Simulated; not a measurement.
# Na_Ca (+1) in a 54-atom cell of CaO (Fm-3m)

One charge state (+1) of a substitutional impurity in CaO (Fm-3m), run in a cell of 54 host atoms with 1 Ca taken out and 1 Na put in.

Program: an electronic-structure code. Level of theory: plane-wave PAW DFT, r2SCAN; relaxation and single points of a defect supercell at fixed charge in a uniform background. Results are calculated unless marked as measured.

### 1. The structure

The cell holds 54 atoms: 26 Ca, 27 O and 1 Na. Its edges and angles: a = 10.173 Å, b = 10.173 Å, c = 10.173 Å, α = 60.0°, β = 60.0°, γ = 60.0°. It derives from CaO (space group Fm-3m). Nearest the centre at fractional (0.667, 0.667, 0.333): Na51 at 0.00 Å, O28 at 2.40 Å, O44 at 2.40 Å, O32 at 2.40 Å, O34 at 2.40 Å, O46 at 2.40 Å, O50 at 2.40 Å, Ca21 at 3.39 Å. The cell carries charge +1.

The host's dielectric constants go in as inputs: 3.85 for the electrons alone, 16.67 with the ions, computed on the host (DFPT, PBEsol, on the r2SCAN cell), and a cell off the functional's own equilibrium shifts the ionic part.

The cell's shortest repeat is 10.2 Å.

### 2. Geometry, r2SCAN

Each atom starts 0.05 Å or so off its site in a random direction: a symmetric start keeps its symmetry, and would miss off-centre moves and Jahn–Teller distortions. Forces are taken at one point at (¼, ¼, ¼). The cell holds 1 electron fewer than the neutral one, with a uniform background that keeps it neutral on the whole.

A first try with fixed occupations did not converge (80 cycles in all, 73 s). This run has a Fermi–Dirac width of 0.01 eV.

qp1.relax_smeared/input.yaml reads:

```yaml
crystal:
  lattice:
    - [0.0, 7.19307716, 7.19307716]
    - [7.19307716, 0.0, 7.19307716]
    - [7.19307716, 7.19307716, 0.0]
  atoms:
    - { symbol: Ca, position: [0.0, 0.0, 0.0] }
    - { symbol: O, position: [0.16666667, 0.16666667, 0.16666667] }
    - { symbol: Ca, position: [0.0, 0.0, 0.33333333] }
    - { symbol: O, position: [0.16666667, 0.16666667, 0.5] }
    - { symbol: Ca, position: [0.0, 0.0, 0.66666667] }
    - { symbol: O, position: [0.16666667, 0.16666667, 0.83333333] }
    - { symbol: Ca, position: [0.0, 0.33333333, 0.0] }
    - { symbol: O, position: [0.16666667, 0.5, 0.16666667] }
    - { symbol: Ca, position: [0.0, 0.33333333, 0.33333333] }
    - { symbol: O, position: [0.16666667, 0.5, 0.5] }
    - { symbol: Ca, position: [0.0, 0.33333333, 0.66666667] }
    - { symbol: O, position: [0.16666667, 0.5, 0.83333333] }
    - { symbol: Ca, position: [0.0, 0.66666667, 0.0] }
    - { symbol: O, position: [0.16666667, 0.83333333, 0.16666667] }
    - { symbol: Ca, position: [0.0, 0.66666667, 0.33333333] }
    - { symbol: O, position: [0.16666667, 0.83333333, 0.5] }
    - { symbol: Ca, position: [0.0, 0.66666667, 0.66666667] }
    - { symbol: O, position: [0.16666667, 0.83333333, 0.83333333] }
    - { symbol: Ca, position: [0.33333333, 0.0, 0.0] }
    - { symbol: O, position: [0.5, 0.16666667, 0.16666667] }
    - { symbol: Ca, position: [0.33333333, 0.0, 0.33333333] }
    - { symbol: O, position: [0.5, 0.16666667, 0.5] }
    - { symbol: Ca, position: [0.33333333, 0.0, 0.66666667] }
    - { symbol: O, position: [0.5, 0.16666667, 0.83333333] }
    - { symbol: Ca, position: [0.33333333, 0.33333333, 0.0] }
    - { symbol: O, position: [0.5, 0.5, 0.16666667] }
    - { symbol: Ca, position: [0.33333333, 0.33333333, 0.33333333] }
    - { symbol: O, position: [0.5, 0.5, 0.5] }
    - { symbol: Ca, position: [0.33333333, 0.33333333, 0.66666667] }
    - { symbol: O, position: [0.5, 0.5, 0.83333333] }
    - { symbol: Ca, position: [0.33333333, 0.66666667, 0.0] }
    - { symbol: O, position: [0.5, 0.83333333, 0.16666667] }
    - { symbol: Ca, position: [0.33333333, 0.66666667, 0.33333333] }
    - { symbol: O, position: [0.5, 0.83333333, 0.5] }
    - { symbol: Ca, position: [0.33333333, 0.66666667, 0.66666667] }
    - { symbol: O, position: [0.5, 0.83333333, 0.83333333] }
    - { symbol: Ca, position: [0.66666667, 0.0, 0.0] }
    - { symbol: O, position: [0.83333333, 0.16666667, 0.16666667] }
    - { symbol: Ca, position: [0.66666667, 0.0, 0.33333333] }
    - { symbol: O, position: [0.83333333, 0.16666667, 0.5] }
    - { symbol: Ca, position: [0.66666667, 0.0, 0.66666667] }
    - { symbol: O, position: [0.83333333, 0.16666667, 0.83333333] }
    - { symbol: Ca, position: [0.66666667, 0.33333333, 0.0] }
    - { symbol: O, position: [0.83333333, 0.5, 0.16666667] }
    - { symbol: Ca, position: [0.66666667, 0.33333333, 0.33333333] }
    - { symbol: O, position: [0.83333333, 0.5, 0.5] }
    - { symbol: Ca, position: [0.66666667, 0.33333333, 0.66666667] }
    - { symbol: O, position: [0.83333333, 0.5, 0.83333333] }
    - { symbol: Ca, position: [0.66666667, 0.66666667, 0.0] }
    - { symbol: O, position: [0.83333333, 0.83333333, 0.16666667] }
    - { symbol: Na, position: [0.66666667, 0.66666667, 0.33333333] }
    - { symbol: O, position: [0.83333333, 0.83333333, 0.5] }
    - { symbol: Ca, position: [0.66666667, 0.66666667, 0.66666667] }
    - { symbol: O, position: [0.83333333, 0.83333333, 0.83333333] }
  host:
    repeats: [3, 3, 3]
    atoms:
      - { symbol: Ca, position: [0.0, 0.0, 0.0] }
      - { symbol: O, position: [0.5, 0.5, 0.5] }
total_charge: 1
basis:
  ecutwfc: 500
  xc_grid: 2
hamiltonian:
  xc: r2scan
  pseudopotentials: { kind: paw, paw: { folder: soft_1 } }
kpoints:
  mp_grid: { grid: [1, 1, 1], shift: [0.25, 0.25, 0.25] }
scf:
  occupations: { method: fermi_dirac, width: 0.01 }
  max_iter: 80
output:
  forces: true
  charged_corrections:
    epsilon: 3.85
    static_epsilon: 16.67
    defect_position: [0.666667, 0.666667, 0.333333]
relax:
  f_tol: 0.02
  max_steps: 80
  random_displacement: { amplitude: 0.05, seed: 2960 }
checkpoint:
  write: "../qp1.relax_smeared.run"
  compress: false
  write_wavefunctions: true
  write_every: 100000
```

On the command line:

```bash
$ dft run input.yaml --threads 8 --pin off --max-ram 15073MiB --backend cpu --events-out ev --progress --plain --runs-dir out
```

Numbers of over 12 decimals in the logs are rounded to 6 here.

The program printed:

```text
[... repeated set-up lines and file paths are left out, and long positions are rounded to six places ...]
Engine: dft, aarch64-unknown-linux-gnu
Pseudopotentials: kind: paw
Pseudopotential: Ca, paw, valence charge 10, recommended cutoff 500 eV (meta_gga), soft_1/Ca.paw
Pseudopotential: O, paw, valence charge 6, recommended cutoff 500 eV (meta_gga), soft_1/O.paw
Pseudopotential: Na, paw, valence charge 9, recommended cutoff 500 eV (meta_gga), soft_1/Na.paw
Functional definition: r2SCAN
  parameter k0 = 0.174
  parameter k1 = 0.065
  parameter a1 = 4.9479
  exchange = r2scan_x(k0 = k0, k1 = k1, a1 = a1)
  correlation = r2scan_c
Crystal: 54 atoms, lattice volume = 744.345 Å³
Basis set: ecut = 500 eV, 18883 PW (Γ), exchange–correlation on 150×150×150 points (8 copies of the dense FFT grid, shifted against one another)
Bands: 269, of which v1, the nominal top of the filled ones, is band 215 counted from 1 (214 counted from 0)
Symmetry: 1 space group operations
k-points: 1
Non-local potential: Ca, projectors of the file, l = 0: 3, l = 1: 2, l = 2: 2
Non-local potential: O, projectors of the file, l = 0: 2, l = 1: 2, l = 2: 1
Non-local potential: Na, projectors of the file, l = 0: 3, l = 1: 2, l = 2: 1
PAW form: soft (Blöchl's): semilocal exchange-correlation on the pseudo side does not see the compensation charge
PAW frozen core: Ca, regenerated for the run's functional (the file was generated under x = pbe(κ = 0.804, μ = 0.219515), c = pbe(β = 0.066725))
PAW frozen core: O, regenerated for the run's functional (the file was generated under x = pbe(κ = 0.804, μ = 0.219515), c = pbe(β = 0.066725))
PAW frozen core: Na, regenerated for the run's functional (the file was generated under x = pbe(κ = 0.804, μ = 0.219515), c = pbe(β = 0.066725))
PAW one-centre angular grid: Ca, 302 points (default); XC on 160 Gauss nodes
PAW one-centre angular grid: O, 302 points (default); XC on 160 Gauss nodes
PAW one-centre angular grid: Na, 302 points (default); XC on 317 of its mesh's 2451 points in the sphere
Initial density: superposition of atomic densities (chi_scale 0.1, normalization cell, long waves kept (reshape's long-wave potential 0.10 eV rms))
Initial wavefunctions: pseudopotential atomic-orbital guess
Functional: x = r2scan, c = r2scan; τ floored in thin density (d = 2e-4 eV/Å³)
SCF iter   1: F=—  HF=-64314.736739 eV  |F-HF|=—  |Δ(HF+E_count)|=         —  Δρ=9.12e-2  dr2=5.87e1  dr2_τ=1.39e0  ethr=3.10e-3  ⟨swp⟩=6.0  Hψ=1044  notcnv=0  defer=43
preconditioner: auto → Resta (q_TF=auto, 2.490 Å⁻¹)  ε∞=3.2  [insulator: Δε(μ)=0.072 eV  Ē_g=17.930 eV  σ=0.010 eV  W_gap=0.95  n_scr=180 (ndim 8)  ℏωp=26.4 eV  f_vac=0.000  D(μ)=10.45/eV (n_scr^D=58)  ε∞_Penn≈3.2]
SCF iter   2: F=—  HF=-64309.501431 eV  |F-HF|=—  |Δ(HF+E_count)|=    5.24e0  Δρ=4.55e-2  dr2=1.71e1  dr2_τ=2.19e0  ethr=3.10e-3  ⟨swp⟩=3.0  Hψ=535  notcnv=0  defer=47
SCF iter   3: F=—  HF=-64307.892092 eV  |F-HF|=—  |Δ(HF+E_count)|=    1.61e0  Δρ=2.38e-2  dr2=5.22e0  dr2_τ=2.33e-1  ethr=3.10e-3  ⟨swp⟩=2.0  Hψ=336  notcnv=0  defer=47
SCF iter   4: F=—  HF=-64309.212975 eV  |F-HF|=—  |Δ(HF+E_count)|=    1.32e0  Δρ=3.72e-2  dr2=1.34e1  dr2_τ=7.17e-1  ethr=1.21e-3  ⟨swp⟩=2.0  Hψ=400  notcnv=0  defer=47  recentre
SCF iter   5: F=—  HF=-64308.996789 eV  |F-HF|=—  |Δ(HF+E_count)|=   2.16e-1  Δρ=3.14e-2  dr2=9.08e0  dr2_τ=3.58e-1  ethr=1.21e-3  ⟨swp⟩=2.0  Hψ=336  notcnv=0  defer=47
SCF iter   6: F=—  HF=-64308.963339 eV  |F-HF|=—  |Δ(HF+E_count)|=   3.34e-2  Δρ=1.66e-2  dr2=2.23e0  dr2_τ=2.02e-1  ethr=1.21e-3  ⟨swp⟩=2.0  Hψ=424  notcnv=0  defer=47
SCF iter   7: F=—  HF=-64308.749074 eV  |F-HF|=—  |Δ(HF+E_count)|=   2.14e-1  Δρ=8.29e-3  dr2=6.48e-1  dr2_τ=1.74e-2  ethr=5.18e-4  ⟨swp⟩=2.0  Hψ=335  notcnv=0  defer=47
SCF iter   8: F=—  HF=-64308.719283 eV  |F-HF|=—  |Δ(HF+E_count)|=   2.98e-2  Δρ=6.28e-3  dr2=4.15e-1  dr2_τ=1.71e-2  ethr=1.51e-4  ⟨swp⟩=2.0  Hψ=245  notcnv=0  defer=47
SCF iter   9: F=—  HF=-64308.696881 eV  |F-HF|=—  |Δ(HF+E_count)|=   2.24e-2  Δρ=3.05e-3  dr2=1.28e-1  dr2_τ=3.04e-3  ethr=9.66e-5  ⟨swp⟩=2.0  Hψ=233  notcnv=0  defer=47
SCF iter  10: F=—  HF=-64308.687570 eV  |F-HF|=—  |Δ(HF+E_count)|=   9.31e-3  Δρ=2.05e-3  dr2=3.01e-2  dr2_τ=2.33e-3  ethr=2.98e-5  ⟨swp⟩=3.0  Hψ=318  notcnv=0  defer=47
SCF iter  11: F=—  HF=-64308.685107 eV  |F-HF|=—  |Δ(HF+E_count)|=   2.46e-3  Δρ=8.67e-4  dr2=1.25e-2  dr2_τ=5.23e-4  ethr=7.00e-6  ⟨swp⟩=2.0  Hψ=404  notcnv=0  defer=47
SCF iter  12: F=—  HF=-64308.684631 eV  |F-HF|=—  |Δ(HF+E_count)|=   4.76e-4  Δρ=6.77e-4  dr2=8.31e-3  dr2_τ=1.46e-4  ethr=2.90e-6  ⟨swp⟩=1.0  Hψ=222  notcnv=0  defer=47
SCF iter  13: F=—  HF=-64308.685547 eV  |F-HF|=—  |Δ(HF+E_count)|=   9.15e-4  Δρ=4.40e-4  dr2=2.78e-3  dr2_τ=1.28e-4  ethr=1.93e-6  ⟨swp⟩=2.0  Hψ=226  notcnv=0  defer=47
SCF iter  14: F=—  HF=-64308.685272 eV  |F-HF|=—  |Δ(HF+E_count)|=   2.75e-4  Δρ=1.80e-4  dr2=3.72e-4  dr2_τ=1.82e-5  ethr=6.45e-7  ⟨swp⟩=2.0  Hψ=232  notcnv=0  defer=47
SCF iter  15: F=—  HF=-64308.685269 eV  |F-HF|=—  |Δ(HF+E_count)|=   2.94e-6  Δρ=2.14e-4  dr2=5.47e-4  dr2_τ=2.36e-5  ethr=8.65e-8  ⟨swp⟩=2.0  Hψ=310  notcnv=0  defer=47
SCF iter  16: F=—  HF=-64308.685243 eV  |F-HF|=—  |Δ(HF+E_count)|=   2.64e-5  Δρ=9.70e-5  dr2=1.36e-4  dr2_τ=3.73e-6  ethr=8.65e-8  ⟨swp⟩=1.0  Hψ=222  notcnv=0  defer=47
SCF iter  17: F=—  HF=-64308.685234 eV  |F-HF|=—  |Δ(HF+E_count)|=   9.03e-6  Δρ=6.18e-5  dr2=5.66e-5  dr2_τ=2.88e-6  ethr=3.17e-8  ⟨swp⟩=2.0  Hψ=235  notcnv=0  defer=47
SCF iter  18: F=—  HF=-64308.685230 eV  |F-HF|=—  |Δ(HF+E_count)|=   4.29e-6  Δρ=3.74e-5  dr2=1.85e-5  dr2_τ=8.12e-7  ethr=1.32e-8  ⟨swp⟩=2.0  Hψ=233  notcnv=0  defer=47
SCF iter  19: F=-64308.685224 eV  HF=-64308.685228 eV  |F-HF|=3.83e-6  |Δ(HF+E_count)|=   1.37e-6  Δρ=1.94e-5  dr2=5.55e-6  dr2_τ=2.63e-7  ethr=2.33e-9  ⟨swp⟩=3.0  Hψ=705  notcnv=0
SCF 1 converged in 19 iterations: F = -64308.685224 eV  dr2 = 5.55e-6
  greatest PAW one-centre occupation: 1.002 electrons in one spin orbital (limit 2), on the Na atom at site 50 (counted from 0), in its partial waves of l = 0
relax step   1: F+E_penalty+E_count = -64308.68522439 eV  Δ(F+E_penalty+E_count) = +0.000e0 eV  max|allowed force component| = 8.891e-1 eV/Å  Δτ_max = 0.0000 Å  (19 SCF iters, dr2 threshold 1.00e-5 eV, accepted)
[... the SCF cycles and remarks between the steps are left out from here to the last step ...]
relax step   2: F+E_penalty+E_count = -64308.80355744 eV  Δ(F+E_penalty+E_count) = -1.183e-1 eV  max|allowed force component| = 8.884e-1 eV/Å  Δτ_max = 0.1768 Å  (13 SCF iters, dr2 threshold 4.94e-5 eV, accepted)
relax step   3: F+E_penalty+E_count = -64309.49881786 eV  Δ(F+E_penalty+E_count) = -6.953e-1 eV  max|allowed force component| = 4.875e-2 eV/Å  Δτ_max = 0.0920 Å  (12 SCF iters, dr2 threshold 4.93e-5 eV, accepted)
SCF iter   1: F=—  HF=-64309.496460 eV  |F-HF|=—  |Δ(HF+E_count)|=         —  Δρ=6.19e-4  dr2=3.47e-3  dr2_τ=2.04e-2  ethr=1.43e-5  ⟨swp⟩=5.0  Hψ=620  notcnv=0  defer=47
SCF iter   2: F=—  HF=-64309.499286 eV  |F-HF|=—  |Δ(HF+E_count)|=   2.83e-3  Δρ=3.33e-4  dr2=7.73e-4  dr2_τ=1.10e-4  ethr=8.08e-7  ⟨swp⟩=2.0  Hψ=532  notcnv=0  defer=47
SCF iter   3: F=—  HF=-64309.499219 eV  |F-HF|=—  |Δ(HF+E_count)|=   6.67e-5  Δρ=1.84e-4  dr2=4.95e-4  dr2_τ=2.57e-5  ethr=1.80e-7  ⟨swp⟩=2.0  Hψ=310  notcnv=0  defer=47
SCF iter   4: F=—  HF=-64309.499157 eV  |F-HF|=—  |Δ(HF+E_count)|=   6.22e-5  Δρ=9.03e-5  dr2=1.09e-4  dr2_τ=9.15e-6  ethr=1.15e-7  ⟨swp⟩=3.0  Hψ=439  notcnv=0  defer=47
SCF iter   5: F=—  HF=-64309.499144 eV  |F-HF|=—  |Δ(HF+E_count)|=   1.36e-5  Δρ=4.72e-5  dr2=3.42e-5  dr2_τ=1.84e-6  ethr=2.53e-8  ⟨swp⟩=2.0  Hψ=329  notcnv=0  defer=47
SCF iter   6: F=—  HF=-64309.500563 eV  |F-HF|=—  |Δ(HF+E_count)|=   1.42e-3  Δρ=3.77e-5  dr2=1.82e-5  dr2_τ=1.05e-6  ethr=7.95e-9  ⟨swp⟩=2.0  Hψ=308  notcnv=0  defer=47
SCF iter   7: F=—  HF=-64309.500561 eV  |F-HF|=—  |Δ(HF+E_count)|=   1.51e-6  Δρ=1.70e-5  dr2=5.18e-6  dr2_τ=2.15e-7  ethr=4.23e-9  ⟨swp⟩=2.0  Hψ=309  notcnv=0  defer=47
SCF iter   8: F=—  HF=-64309.500561 eV  |F-HF|=—  |Δ(HF+E_count)|=   1.55e-7  Δρ=1.21e-5  dr2=2.35e-6  dr2_τ=1.10e-7  ethr=1.20e-9  ⟨swp⟩=2.0  Hψ=288  notcnv=0  defer=47
SCF iter   9: F=—  HF=-64309.500561 eV  |F-HF|=—  |Δ(HF+E_count)|=   2.25e-7  Δρ=6.98e-6  dr2=7.40e-7  dr2_τ=3.70e-8  ethr=5.47e-10  ⟨swp⟩=2.0  Hψ=288  notcnv=0  defer=47
SCF iter  10: F=—  HF=-64309.500561 eV  |F-HF|=—  |Δ(HF+E_count)|=   6.23e-8  Δρ=3.71e-6  dr2=2.27e-7  dr2_τ=1.00e-8  ethr=1.72e-10  ⟨swp⟩=2.0  Hψ=302  notcnv=0  defer=47
SCF iter  11: F=-64309.500561 eV  HF=-64309.500561 eV  |F-HF|=6.31e-8  |Δ(HF+E_count)|=   1.32e-8  Δρ=2.66e-6  dr2=8.56e-8  dr2_τ=5.91e-9  ethr=2.33e-11  ⟨swp⟩=3.0  Hψ=705  notcnv=0
SCF 4 converged in 11 iterations: F = -64309.500561 eV  dr2 = 8.56e-8
relax step   4: F+E_penalty+E_count = -64309.50056050 eV  Δ(F+E_penalty+E_count) = -1.743e-3 eV  max|allowed force component| = 3.945e-3 eV/Å  Δτ_max = 0.0061 Å  (11 SCF iters, accepted)
NSCF: frozen V_eff on 1 k-points
the band table was solved once a step of the walk had ended and its energy, with any forces and stress, was formed, with the checks that follow a solve (1150 applications of the Hamiltonian). They found nothing against the state; [...]
iter 1 solved again at ethr=2.00e-11 eV; its pass at ethr=3.10e-3 eV (dr2=8.59e-8 eV) is discarded
SCF iter   1: F=—  HF=-64309.500561 eV  |F-HF|=—  |Δ(HF+E_count)|=         —  Δρ=2.66e-6  dr2=8.57e-8  dr2_τ=5.91e-9  ethr=2.00e-11  ⟨swp⟩=1.0  Hψ=749  notcnv=0
SCF iter   2: F=-64309.500561 eV  HF=-64309.500561 eV  |F-HF|=3.00e-8  |Δ(HF+E_count)|=   4.01e-9  Δρ=1.45e-6  dr2=4.11e-8  dr2_τ=2.59e-9  ethr=1.99e-11  ⟨swp⟩=3.0  Hψ=593  notcnv=0
SCF 5 converged in 2 iterations: F = -64309.500561 eV  dr2 = 4.11e-8
NSCF: frozen V_eff on 1 k-points
the band table was solved once a step of the walk had ended and its energy, with any forces and stress, was formed, with the checks that follow a solve (886 applications of the Hamiltonian). They found nothing against the state; [...]
SCF converged after 2 iterations
Free energy (F): -64309.500561 eV
Harris-Foulkes:  -64309.500561 eV  (|F-HF|=3.00e-8)
Internal energy: -64309.472834 eV  (E = F + TS)
E sigma→0 (E₀):  -64309.486697 eV
Entropy (-TS):   -0.027726 eV (-0.513 meV/atom)
Fermi energy:    7.079256 eV
--- Per-component energies (eV) ---
  E_band       = -3193.753923
  E_kinetic    = 11358.686367
  E_local      = -24781.374556  (includes V_loc(G=0)·N_el)
  E_nonlocal   = 4004.681852
  E_hartree    = 8218.954896
  E_xc         = -5298.870722
  E_vxc        = -7550.225043  (∫ρ·V_xc dr)
  E_paw        = -27389.983901  (= ΣΔE_a)
  E_vpaw       = -3129.952703  (= ΣTr[D̂ρ^β])
  E_aug_tail   = 0.007281  (compensation charges beyond the density's cutoff)
  E_vtau       = 466.512944  (kinetic-family band-sum trace: ∫τ·v_τ [+ j·A + Jᵃ·Aᵃ] dr)
  E_ewald      = -30414.948071
  E_core_change = -6.625982  (= ΣΔE_core)
  E_smearing   = -0.027726  (= −TS)
  E_closure    = -0.000000  (closes the sum)
  E_deformation_potential = 19.044072  (in the stress; not in F)
  Σ components = -64309.500561   (vs F -64309.500561, Δ=0.00e0)
--- Forces (eV/Å), atoms counted from 1 ---
  atom   1  Ca    -0.00186309     0.00044417     0.00034285
  atom   2  O     -0.00144502     0.00109497    -0.00090881
  [... 25 atoms left out ...]
  atom  28  O     -0.00517907     0.00020648    -0.00046355
  [... 3 atoms left out ...]
  atom  32  O      0.00076494     0.00052438    -0.00163286
  atom  33  Ca    -0.00004760     0.00051252     0.00034688
  atom  34  O     -0.00031750    -0.00049629     0.00323073
  atom  35  Ca     0.00027176     0.00209323     0.00117512
  [... 8 atoms left out ...]
  atom  44  O     -0.00210848     0.00256309    -0.00334972
  atom  45  Ca    -0.00250447     0.00060595     0.00098197
  atom  46  O     -0.00252161     0.00074981     0.00031105
  [... 3 atoms left out ...]
  atom  50  O      0.00159838     0.00223858    -0.00000978
  atom  51  Na    -0.00001762     0.00006276    -0.00043119
  [... 3 atoms left out ...]
  max |Σ_I F_I| component: 6.75e-2 eV/Å
--- Charged-cell corrections in eV (Makov–Payne, q = +1.000 e, ε = 16.670) ---
  F (periodic)     = -64309.500561  (uncorrected; the corrections below are reported, never added to it)
  E_corr1          = +0.137647  (monopole, q²α_M/2εL)
  F Makov-Payne    = -64309.362913  (F + E_corr1; no measured alignment; for a localised charge, not one spread in a band: unchecked)
  no potential alignment in this run, which stands beside a crystal: run the host's input off dft write-host-input, and read the two finished runs by dft place-levels (neither reads a slab, a wire or a sheet, whose cell leaves a vacuum)
--- Band table (eV) ---
  k-point 0: bands = ["-43.9796", "-31.7796", "-31.7514", "-31.7253", [... 261 left out ...] "15.6940", "15.6941", "15.7277", "15.7278"]
--- Relaxed structure (4 steps of the walk, 4 accepted, 0 SCFs on fresh bases) ---
  F+E_penalty+E_count = -64309.50056050 eV   max|allowed force component| = 3.945e-3 eV/Å
  atoms:
    - { symbol: Ca, position: [0.001143, -0.000856, -0.000384] }
    - { symbol: O, position: [0.167718, 0.165770, 0.166532] }
    [... 25 atoms left out ...]
    - { symbol: O, position: [0.495242, 0.493408, 0.505380] }
    [... 3 atoms left out ...]
    - { symbol: O, position: [0.495280, 0.838028, 0.160639] }
    - { symbol: Ca, position: [0.337308, 0.665710, 0.333048] }
    - { symbol: O, position: [0.495365, 0.838131, 0.505531] }
    - { symbol: Ca, position: [0.337336, 0.665727, 0.663441] }
    [... 8 atoms left out ...]
    - { symbol: O, position: [0.839907, 0.493428, 0.160665] }
    - { symbol: Ca, position: [0.667683, 0.335334, 0.333104] }
    - { symbol: O, position: [0.840026, 0.493517, 0.505479] }
    [... 3 atoms left out ...]
    - { symbol: O, position: [0.840060, 0.838123, 0.160795] }
    - { symbol: Na, position: [0.667594, 0.665838, 0.333082] }
    [... 3 atoms left out ...]
```

It took 98 s on 8 threads of Arm Neoverse N1, shared host; peak memory 2 GiB.

Relaxation path:

```
step  energy less that of the first step (eV)  largest force component (eV/Å)
   1                                   0.0000                          0.8891
   2                                  -0.1183                          0.8884
   3                                  -0.8136                          0.0488
   4                                  -0.8153                          0.0039
```

The atoms that moved most (Å, from the sites as typed, ahead of the random displacement, the mean shift of all atoms taken out):

```
atom      dx      dy      dz  length
 O34   0.083   0.001   0.001   0.083
 O32  -0.001  -0.083  -0.001   0.083
 O28   0.000  -0.001  -0.082   0.082
 O50   0.001   0.001   0.082   0.082
 O46   0.001   0.082   0.001   0.082
 O44  -0.082  -0.001  -0.001   0.082
 Ca9   0.022  -0.022   0.000   0.031
Ca13   0.022   0.000  -0.022   0.031
```

The largest force component ends at 0.0039 eV/Å, within the tolerance of 0.02 eV/Å. The energy fell by 0.82 eV, counted from the randomly displaced start.

Neighbours of Na51 at the end:

```
atom  distance (Å)
 O34         2.480
 O50         2.480
 O32         2.480
 O28         2.480
 O44         2.480
 O46         2.480
Ca21         3.360
Ca37         3.360
Ca35         3.360
Ca39         3.361
Ca33         3.361
Ca13         3.361
Ca47         3.361
Ca53         3.361
 Ca9         3.361
Ca49         3.361
```

(Part 1 of 2 ends here.)

[Logs are printed without paths, hosts, clocks, repeated set-up lines and the standing remarks that a program may print on its own settings, such as how far it seeks lower states.]

[Hosts, paths, dates, database ids (printed as entryN), source tags and the programs' standing remarks are cut or masked in the printed files.]

[A defect's name tells the site on which it was built; relaxed atoms can leave that site.]

[For some hosts the program warned that the k-mesh of the response run may be too coarse for force constants and the static dielectric constant; such warnings are not shown here.]
